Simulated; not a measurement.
**MnSe (Fm-3m): cost and accuracy of phonon frequencies**

Wanted: the same phonon run on MnSe (Fm-3m) at several levels of theory.

Method: DFT PBEsol, scalar-relativistic, plane waves, PAW, in the first sound run; inputs show where later runs differ.

The database entry behind the starting cell differs from later determinations by our own check (about 0.4 % short), so it need not match the best structure at ambient conditions.

### Step 1. The structure

Symmetry: Fm-3m, No. 225, cubic system. The conventional cell has a = 5.440 Å, b = 5.440 Å, c = 5.440 Å, α = 90.00°, β = 90.00°, γ = 90.00°. Nearest to Mn lie 6 Se at 2.72 Å. Se has 6 Mn at 2.72 Å nearest. Farther neighbours and most contacts between anions are not listed.

### Step 2. A magnetic order at the starting cell, 2 atoms

Phonons depend on the magnetic state, so simple orders are compared first, at the starting cell. This run starts ferromagnetic.

Input file input.yaml:

```yaml
crystal:
  lattice:
    - [0.0, 2.72, 2.72]
    - [2.72, 0.0, 2.72]
    - [2.72, 2.72, 0.0]
  atoms:
    - { symbol: Mn, position: [0.0, 0.0, 0.0], spin: 4.0 }
    - { symbol: Se, position: [0.5, 0.5, 0.5] }
kpoints:
  mp_grid: { grid: [10, 10, 10] }
hamiltonian:
  xc: pbesol
scf:
  occupations: { method: gaussian, width: 0.05 }
  max_iter: 100
output:
  forces: true
  stress: true
  eigenvalues: true
  populations: true
magnetization:
  spin_polarized: true
```

Started as:

```sh
dft run input.yaml --threads 8 --pin off --max-ram 14336MiB --backend cpu --events-out ev --progress --plain --runs-dir out
```

Numbers of over 12 decimals in the logs are rounded to 6 here.

The program printed:

```text
Engine: dft, aarch64-unknown-linux-gnu
Pseudopotentials: kind: paw
Pseudopotential: Mn, paw, valence charge 15, recommended cutoff 420 eV (normal), Mn.paw
Pseudopotential: Se, paw, valence charge 16, recommended cutoff 420 eV (normal), Se.paw
Functional definition: PBEsol
  exchange = pbesol_x
  correlation = pbesol_c
[...]
k-point 2 ↑: bands = [... 12 lower, 7.0510, 7.7304, 7.7304, 8.2923, 10.3080, 10.3080, 13.8449, 17.5465, ... 2 higher]
  k-point 46 ↓: bands = [... 12 lower, 7.1781, 11.5969, 11.9483, 12.0836, 12.2647, 12.2921, 15.5991, 18.2012, ... 2 higher]
--- Löwdin populations: 2 sites ---
  site symbol       q [e]    m [muB]
     0     Mn     14.0248     4.4814
     1     Se     16.8222     0.2091
  spilling = 0.004937 (of n_electrons = 31.000000)
[key lines of the parts left out:]
SCF converged after 12 iterations
Magnetization: 4.7322 μB (17.8661 up, 13.1339 down)
Free energy (F): -9293.357981 eV
Fermi energy:    10.988968 eV
P = ⅓ Tr σ = -4.9369 GPa (-49.369 kbar)
```

Wall time 1.3 s (8 threads of Arm Neoverse V2, shared host); peak memory 0.4 GiB; 7.3 s of CPU time.

Numbers from this step:

```yaml
magnetization: 4.732 μB
absolute_magnetization: 4.732 μB
site_moments: 4.268, 0.1180 μB
pressure: -4.937 GPa
volume_per_atom: 20.12 Å³
gap_on_the_k_mesh: 0 eV
```

The cell carries a net spin moment of 4.73 μB and an absolute one of 4.73 μB.

### Step 3. A magnetic order at the starting cell, 4 atoms

Phonons depend on the magnetic state, so simple orders are compared first, at the starting cell. This run starts antiferromagnetic, q = (0.5, 0.5, 0.5).

System of this step: MnSe (Fm-3m). Symmetry: Fm-3m, No. 225, cubic system. Conventional cell: a = 5.440 Å, b = 5.440 Å, c = 5.440 Å, α = 90.00°, β = 90.00°, γ = 90.00°. Nearest to Mn lie 6 Se at 2.72 Å. Nearest to Se lie 6 Mn at 2.72 Å. Farther neighbours and most contacts between anions are not listed.

input.yaml, the sections that differ from step 2:

```yaml
crystal:
  lattice:
    - [2.72, 0.0, -2.72]
    - [2.72, -2.72, 0.0]
    - [-2.72, -2.72, -5.44]
  atoms:
    - { symbol: Mn, position: [0.0, 0.5, 0.5], spin: -4.0 }
    - { symbol: Mn, position: [0.0, 0.0, 0.0], spin: 4.0 }
    - { symbol: Se, position: [0.5, 0.25, 0.75] }
    - { symbol: Se, position: [0.5, 0.75, 0.25] }
# kpoints, hamiltonian, scf, output, magnetization: as in step 2
```

The program printed:

```text
[...]
Crystal: 4 atoms, lattice volume = 80.495 Å³
Basis set: ecut = 420 eV, 1527 PW (Γ), exchange–correlation on 54×54×90 points (8 copies of the dense FFT grid, shifted against one another)
Bands: 42, of which v1, the nominal top of the filled ones, is band 31 counted from 1 (30 counted from 0)
Symmetry: 12 space group operations
[...]
k-point 115 ↓: bands = [... 27 lower, 8.3619, 8.3631, 9.5141, 9.8038, 11.8148, 11.9291, 12.2516, 12.4087, ... 7 higher]
--- Löwdin populations: 4 sites ---
  site symbol       q [e]    m [muB]
     0     Mn     14.0386    -4.4001
     1     Mn     14.0386     4.4001
     2     Se     16.8283    -0.0000
     3     Se     16.8283    -0.0000
  spilling = 0.004293 (of n_electrons = 62.000000)
[key lines of the parts left out:]
SCF converged after 12 iterations
Magnetization: 0.0000 μB (31.0000 up, 31.0000 down)
Free energy (F): -18586.933188 eV
Fermi energy:    11.025364 eV
P = ⅓ Tr σ = -5.1809 GPa (-51.809 kbar)
```

The job ended after 8.7 s (8 threads; peak memory 0.9 GiB).

At this level the gap is 0.58 eV on the k-mesh of the self-consistent run, which can miss the band edges. The cell carries a net spin moment of 0.00 μB and an absolute one of 8.89 μB, so the moments cancel.

### Step 4. A magnetic order at the starting cell, 4 atoms (run 2)

Phonons depend on the magnetic state, so simple orders are compared first, at the starting cell. This run starts antiferromagnetic, q = (0.5, 0.5, 0).

input.yaml, the sections that differ from step 3:

```yaml
crystal:
  lattice:
    - [2.72, -2.72, 0.0]
    - [-2.72, -2.72, 0.0]
    - [0.0, 0.0, -5.44]
  atoms:
    - { symbol: Mn, position: [0.5, 0.5, 0.5], spin: -4.0 }
    - { symbol: Mn, position: [0.0, 0.0, 0.0], spin: 4.0 }
    - { symbol: Se, position: [0.5, 0.5, 0.0] }
    - { symbol: Se, position: [0.0, 0.0, 0.5] }
kpoints:
  mp_grid: { grid: [8, 8, 6] }
# hamiltonian, scf, output, magnetization: as in step 3
```

The program printed:

```text
[...]
Crystal: 4 atoms, lattice volume = 80.495 Å³
Basis set: ecut = 420 eV, 1539 PW (Γ), exchange–correlation on 54×54×80 points (8 copies of the dense FFT grid, shifted against one another)
Bands: 42, of which v1, the nominal top of the filled ones, is band 31 counted from 1 (30 counted from 0)
Symmetry: 16 space group operations
[...]
k-point 59 ↓: bands = [... 27 lower, 8.3123, 8.3123, 8.4177, 8.7586, 11.8711, 11.8711, 11.9187, 12.2717, ... 7 higher]
--- Löwdin populations: 4 sites ---
  site symbol       q [e]    m [muB]
     0     Mn     14.0340    -4.4442
     1     Mn     14.0340     4.4442
     2     Se     16.8197     0.0733
     3     Se     16.8197    -0.0733
  spilling = 0.004720 (of n_electrons = 62.000000)
[key lines of the parts left out:]
SCF converged after 11 iterations
Magnetization: 0.0000 μB (31.0000 up, 31.0000 down)
Free energy (F): -18586.760451 eV
Fermi energy:    11.134748 eV
P = ⅓ Tr σ = -5.2644 GPa (-52.644 kbar)
```

Elapsed: 4.4 s, on 8 threads; peak memory 0.7 GiB; 31 s of CPU time.

The cell carries a net spin moment of 0.00 μB and an absolute one of 9.12 μB, so the moments cancel.

### Step 5. Comparing the runs

Times are for 8 threads of Arm Neoverse V2, shared host. The series side by side:

| no. | k-mesh | magnetization (μB) | absolute magnetization (μB) | pressure (GPa) | gap on the k-mesh (eV) | time | memory (GiB) |
| --- | --- | --- | --- | --- | --- | --- | --- |
| 1 | 10×10×10 | 4.732 | 4.732 | -4.937 | 0 | 1.3 s | 0.40 |
| 2 | 10×10×10 | 0 | 8.886 | -5.181 | 0.5830 | 8.7 s | 0.90 |
| 3 | 8×8×6 | 1.20e-6 | 9.125 | -5.264 | 0 | 4.4 s | 0.70 |

### Step 6. The orders compared

An antiferromagnetic start is carried into the relaxation if it ends more than 3 meV per atom below the ferromagnetic start.

This step gave:

| Quantity | Value |
| --- | --- |
| start carried on | antiferromagnetic, q = (0.5, 0.5, 0.5) |

Orders, by row:

| starting order | atoms | energy from the first start (meV/atom) | largest moment (μB) | gap on mesh (eV) | net moment of the cell (μB) | order kept |
| --- | --- | --- | --- | --- | --- | --- |
| ferromagnetic | 2 | 0 | 4.27 | 0 | 4.73 | yes |
| antiferromagnetic, q = (0.5, 0.5, 0.5) | 4 | -54.5 | 4.19 | 0.58 | 0 | yes |
| antiferromagnetic, q = (0.5, 0.5, 0) | 4 | -11.2 | 4.23 | 0 | 0 | yes |

The start carried on is the antiferromagnetic, q = (0.5, 0.5, 0.5) one.

### Step 7. Relaxation

Harmonic phonons are second derivatives at a point where the forces vanish, and they are wanted at zero stress, so atoms and cell are relaxed first.

input.yaml, the sections that differ from step 4:

```yaml
crystal:
  lattice:
    - [2.72, 0.0, -2.72]
    - [2.72, -2.72, 0.0]
    - [-2.72, -2.72, -5.44]
  atoms:
    - { symbol: Mn, position: [0.0, 0.5, 0.5], spin: -4.61 }
    - { symbol: Mn, position: [0.0, 0.0, 0.0], spin: 4.61 }
    - { symbol: Se, position: [0.5, 0.25, 0.75] }
    - { symbol: Se, position: [0.5, 0.75, 0.25] }
kpoints:
  mp_grid: { grid: [12, 12, 12] }
scf:
  occupations: { method: gaussian, width: 0.02 }
relax:
  adjacent_minimum: "off"
  f_tol: 0.005
  max_steps: 80
  cell: { stress_tol: 0.05 }
# hamiltonian, output, magnetization: as in step 4
```

The program printed:

```text
[...]
Crystal: 4 atoms, lattice volume = 80.495 Å³
Basis set: ecut = 420 eV, 1527 PW (Γ), exchange–correlation on 54×54×90 points (8 copies of the dense FFT grid, shifted against one another)
Bands: 43, of which v1, the nominal top of the filled ones, is band 31 counted from 1 (30 counted from 0)
Symmetry: 12 space group operations
[...]
k-points: 189 of 1728
[...]
Starting moments: Σ|m| = 9.22 μB on 2 of 4 sites
[...]
SCF iter   1: F=—  HF=-18588.474876 eV  |F-HF|=—  |Δ(HF+E_count)|=         —  Δρ=6.99e-2 (↑6.99e-2 ↓6.99e-2)  dr2=1.60e1  dr2_m=9.21e-2  M=0.000 μB ∫|m|=8.472 μB  β_m=0.30  ethr=3.10e-3  ⟨swp⟩=4.7  Hψ=56151  notcnv=0  defer=46
[...]
SCF iter  12: F=-18586.933472 eV  HF=-18586.933472 eV  |F-HF|=4.25e-9  |Δ(HF+E_count)|=  2.29e-10  Δρ=1.33e-6 (↑1.06e-6 ↓1.33e-6)  dr2=4.35e-9  dr2_m=7.60e-11  M=0.000 μB ∫|m|=8.880 μB  ethr=1.22e-10  ⟨swp⟩=8.6  Hψ=82412  notcnv=0
SCF 1 converged in 12 iterations: F = -18586.933472 eV  dr2 = 4.35e-9
[...]
relax step   1: F+E_penalty+E_count = -18586.93347188 eV  Δ(F+E_penalty+E_count) = +0.000e0 eV  max|allowed force component| = 9.341e-6 eV/Å  Δτ_max = 0.0000 Å  P = -5.184 GPa  Ω = 80.495 Å³  (12 SCF iters, dr2 threshold 1.00e-7 eV, accepted)
Crystal: 4 atoms, lattice volume = 72.586 Å³
Basis set: ecut = 420 eV, 1443 PW (Γ), exchange–correlation on 54×54×90 points (8 copies of the dense FFT grid, shifted against one another)
[...]
Starting moments: Σ|m| = 9.22 μB on 2 of 4 sites; this step starts from the density that it was given
[...]
iter 1 solved again at ethr=1.89e-4 eV; its pass at ethr=3.10e-3 eV (dr2=1.17e-1 eV) is discarded
[...]
SCF iter   8: F=-18587.035684 eV  HF=-18587.035684 eV  |F-HF|=2.98e-8  |Δ(HF+E_count)|=   1.17e-7  Δρ=4.28e-6 (↑4.28e-6 ↓4.19e-6)  dr2=4.52e-8  dr2_m=1.35e-9  M=0.000 μB ∫|m|=8.574 μB  ethr=2.67e-10  ⟨swp⟩=6.2  Hψ=75550  notcnv=0
SCF 2 converged in 8 iterations: F = -18587.035684 eV  dr2 = 4.52e-8
[...]
relax step   2: F+E_penalty+E_count = -18587.03568360 eV  Δ(F+E_penalty+E_count) = -1.022e-1 eV  max|allowed force component| = 2.000e-5 eV/Å  Δτ_max = 0.0000 Å  P = +1.709 GPa  Ω = 72.586 Å³  energy of the carried Pulay correction = +1.653e-3 eV  (8 SCF iters, dr2 threshold 4.00e-7 eV, accepted)
Crystal: 4 atoms, lattice volume = 74.399 Å³
[...]
SCF iter   8: F=-18587.043654 eV  HF=-18587.043654 eV  |F-HF|=2.66e-8  |Δ(HF+E_count)|=   8.45e-8  Δρ=3.35e-6 (↑3.35e-6 ↓3.35e-6)  dr2=3.43e-8  dr2_m=2.47e-10  M=0.000 μB ∫|m|=8.655 μB  ethr=2.81e-10  ⟨swp⟩=2.7  Hψ=47826  notcnv=0
SCF 3 converged in 8 iterations: F = -18587.043654 eV  dr2 = 3.43e-8
[...]
relax step   3: F+E_penalty+E_count = -18587.04365352 eV  Δ(F+E_penalty+E_count) = -7.970e-3 eV  max|allowed force component| = 4.108e-6 eV/Å  Δτ_max = 0.0000 Å  P = -0.198 GPa  Ω = 74.399 Å³  energy of the carried Pulay correction = +1.259e-3 eV  (8 SCF iters, dr2 threshold 4.00e-7 eV, accepted)
[...]
relax step   4: F+E_penalty+E_count = -18587.04381808 eV  Δ(F+E_penalty+E_count) = -1.646e-4 eV  max|allowed force component| = 9.794e-9 eV/Å  Δτ_max = 0.0000 Å  P = -0.006 GPa  Ω = 74.206 Å³  energy of the carried Pulay correction = +1.300e-3 eV  (6 SCF iters, dr2 threshold 1.07e-7 eV, accepted)
[...]
SCF iter   9: F=-18587.042393 eV  HF=-18587.042393 eV  |F-HF|=7.28e-12  |Δ(HF+E_count)|=  6.18e-11  Δρ=1.91e-8 (↑1.63e-8 ↓1.91e-8)  dr2=5.88e-13  dr2_m=1.08e-13  M=0.000 μB ∫|m|=8.646 μB  ethr=1.00e-12  ⟨swp⟩=3.0  Hψ=56563  notcnv=0
SCF 5 converged in 9 iterations: F = -18587.042393 eV  dr2 = 5.88e-13
[...]
relax step   5: F+E_penalty+E_count = -18587.04239310 eV  Δ(F+E_penalty+E_count) = +1.425e-3 eV  max|allowed force component| = 1.649e-9 eV/Å  Δτ_max = 0.0000 Å  P = -0.001 GPa  Ω = 74.206 Å³  stress off target by 9.16e-4 GPa  SCF on the basis re-selected at this cell (its energy is not comparable with the rows above)  (9 SCF iters)
basis re-selected at this cell: Δ(F+E_penalty+E_count) = +1.425e-3 eV, ΔP = +0.005 GPa vs the last step (what re-selecting the basis moved, of the pressure what is left beyond the Pulay correction that the steps carried, after the strain that the cell walked since its last selection, with what the two solves' SCF thresholds leave and, on support functions, any second-order correction that the steps lacked; it is no m [...]
SCF converged after 9 iterations
Magnetization: 0.0000 μB (31.0000 up, 31.0000 down)
Absolute magnetization: 8.6528 μB (∫|ρ↑−ρ↓|, with the PAW one-centre terms)
[...]
Per-site moments (μB) at R_I (Å): [(-4.057642, 1.091993), (4.057642, 1.091993), (3.50939118580229e-9, 1.091993), (3.509390758115869e-9, 1.091993)]
Free energy (F): -18587.042393 eV
[...]
Internal energy: -18587.042393 eV  (E = F + TS)
E sigma→0 (E₀):  -18587.042393 eV
Fermi energy:    12.366359 eV
[...]
--- Stress (GPa, compression-positive) ---
       -0.000652      -0.000132      -0.000132
       -0.000132      -0.000652      -0.000132
       -0.000132      -0.000132      -0.000652
  P = ⅓ Tr σ = -0.0007 GPa (-0.007 kbar)
--- Band table (eV; the first three rows and the last of 378) ---
  k-point 0 ↑: bands = [... 27 lower, 10.7422, 10.9245, 10.9245, 10.9740, 12.9686, 12.9686, 13.0770, 14.3502, ... 8 higher]
  k-point 1 ↑: bands = [... 27 lower, 10.5191, 10.8053, 11.1559, 11.1559, 12.9645, 12.9645, 13.0821, 14.5067, ... 8 higher]
  k-point 2 ↑: bands = [... 27 lower, 10.2446, 10.4204, 11.4542, 11.4542, 12.9528, 12.9528, 13.0668, 14.6395, ... 8 higher]
  k-point 188 ↓: bands = [... 27 lower, 9.7071, 9.8213, 10.7646, 11.2074, 13.1149, 13.2301, 13.4911, 13.6362, ... 8 higher]
--- Relaxed structure (4 steps of the walk, 4 accepted, 1 SCFs on fresh bases) ---
  F+E_penalty+E_count = -18587.04239310 eV   max|allowed force component| = 1.649e-9 eV/Å   (the final SCF, on the basis selected at the relaxed cell)
  cell:  # Å, volume = 74.2064 Å³
    - [2.651270, -6.938893903907228e-18, -2.651270]
    - [2.651270, -2.651270, -1.1275702593849246e-17]
    - [-2.635187, -2.635187, -5.286456]
  atoms:
    - { symbol: Mn, position: [-5.551115123125783e-17, 0.500000, 0.5] }
    - { symbol: Mn, position: [0, 0, 0] }
    - { symbol: Se, position: [0.500000, 0.250000, 0.750000] }
    - { symbol: Se, position: [0.500000, 0.750000, 0.250000] }
--- Löwdin populations: 4 sites ---
  site symbol       q [e]    m [muB]
     0     Mn     14.0819    -4.2866
     1     Mn     14.0819     4.2866
     2     Se     16.7802     0.0000
     3     Se     16.7802     0.0000
  spilling = 0.004450 (of n_electrons = 62.000000)
```

The job ended after 49 s (8 threads; peak memory 1.2 GiB).

Step by step:

| step | energy less that of the first step (eV) | largest force component (eV/Å) | pressure (GPa) | volume (Å³) |
| --- | --- | --- | --- | --- |
| 1 | 0.0000 | 0.0000 | -5.18 | 80.49 |
| 2 | -0.1022 | 0.0000 | 1.71 | 72.59 |
| 3 | -0.1102 | 0.0000 | -0.20 | 74.40 |
| 4 | -0.1103 | 0.0000 | -0.01 | 74.21 |
| 5* | -0.1089 | 0.0000 | 0.00 | 74.21 |

Relaxation steps marked * repeat the geometry before them on a plane-wave basis chosen anew for their cell, so energy and pressure can jump there.

The run keeps the 12 symmetry operations that it works with, so distortions that break them were not tested.

| cell as run | before | after | change |
| --- | --- | --- | --- |
| a (Å) | 3.847 | 3.749 | -2.5 % |
| b (Å) | 3.847 | 3.749 | -2.5 % |
| c (Å) | 6.663 | 6.468 | -2.9 % |
| β (°) | 73.22 | 73.15 | -0.1 % |
| volume (Å³/atom) | 20.12 | 18.55 | -7.8 % |

Numbers from this step:

```yaml
absolute_magnetization: 8.653 μB
site_moments: -4.058, 4.058, 3.51e-9, 3.51e-9 μB
pressure: -6.52e-4 GPa
gap_on_the_k_mesh: 0.3120 eV
volume_per_atom: 18.55 Å³
gap_by_spin: 0.3120, 0.3120 eV
direct_gap_on_mesh: 0.6828 eV
```

In this step the volume went from 20.12 to 18.55 Å³/atom.

### Step 8. Relaxing to small forces for the phonons

Phonons need a cell at rest on their own settings, so the relaxation is repeated with tight tolerances on forces and stress, using the mesh and the filling of the phonon run that follows.

input.yaml, the sections that differ from step 7:

```yaml
crystal:
  lattice:
    - [2.6512695772, 0.0, -2.6512695772]
    - [2.6512695772, -2.6512695772, 0.0]
    - [-2.6351867383, -2.6351867383, -5.2864563155]
  atoms:
    - { symbol: Mn, position: [0.0, 0.5, 0.5], spin: -4.46 }
    - { symbol: Mn, position: [0.0, 0.0, 0.0], spin: 4.46 }
    - { symbol: Se, position: [0.5000000003, 0.2499999998, 0.7499999995] }
    - { symbol: Se, position: [0.4999999997, 0.7500000002, 0.2500000005] }
relax:
  adjacent_minimum: "off"
  f_tol: 0.001
  max_steps: 60
  cell: { stress_tol: 0.01 }
# kpoints, hamiltonian, scf, output, magnetization: as in step 7
```

The program printed:

```text
[...]
Crystal: 4 atoms, lattice volume = 74.206 Å³
Basis set: ecut = 420 eV, 1443 PW (Γ), exchange–correlation on 54×54×90 points (8 copies of the dense FFT grid, shifted against one another)
Bands: 43, of which v1, the nominal top of the filled ones, is band 31 counted from 1 (30 counted from 0)
Symmetry: 12 space group operations
[...]
- { symbol: Mn, position: [0.0, 0.0, -0.0] }
    - { symbol: Se, position: [0.500000, 0.250000, 0.750000] }
    - { symbol: Se, position: [0.500000, 0.750000, 0.250000] }
--- Löwdin populations: 4 sites ---
  site symbol       q [e]    m [muB]
     0     Mn     14.0819    -4.2866
     1     Mn     14.0819     4.2866
     2     Se     16.7802     0.0000
     3     Se     16.7802     0.0000
  spilling = 0.004450 (of n_electrons = 62.000000)
[key lines of the parts left out:]
SCF converged after 7 iterations
Magnetization: 0.0000 μB (31.0000 up, 31.0000 down)
Free energy (F): -18587.042393 eV
Fermi energy:    12.366359 eV
P = ⅓ Tr σ = -0.0007 GPa (-0.007 kbar)
```

The job ended after 23 s (8 threads; peak memory 1.2 GiB).

Little changed from the start: no atom moved by 0.005 Å and no cell edge by 0.1 %.

This step gave:

* site moments: -4.058, 4.058, 2.01e-9, 2.01e-9 μB
* pressure: -6.53e-4 GPa

The forces vanish by symmetry and the pressure is -0.001 GPa, within the tolerances set. The cell now holds 18.55 Å³/atom. Within 0.01 Å the structure now has space group R-3m, not the Fm-3m of the start.

(Continued in part 2 of 3.)

[Logs are printed without paths, hosts, clocks, repeated set-up lines and the standing remarks that a program may print on its own settings, such as how far it seeks lower states.]

[Hosts, paths, dates, database ids (printed as entryN), source tags and the programs' standing remarks are cut or masked in the printed files.]
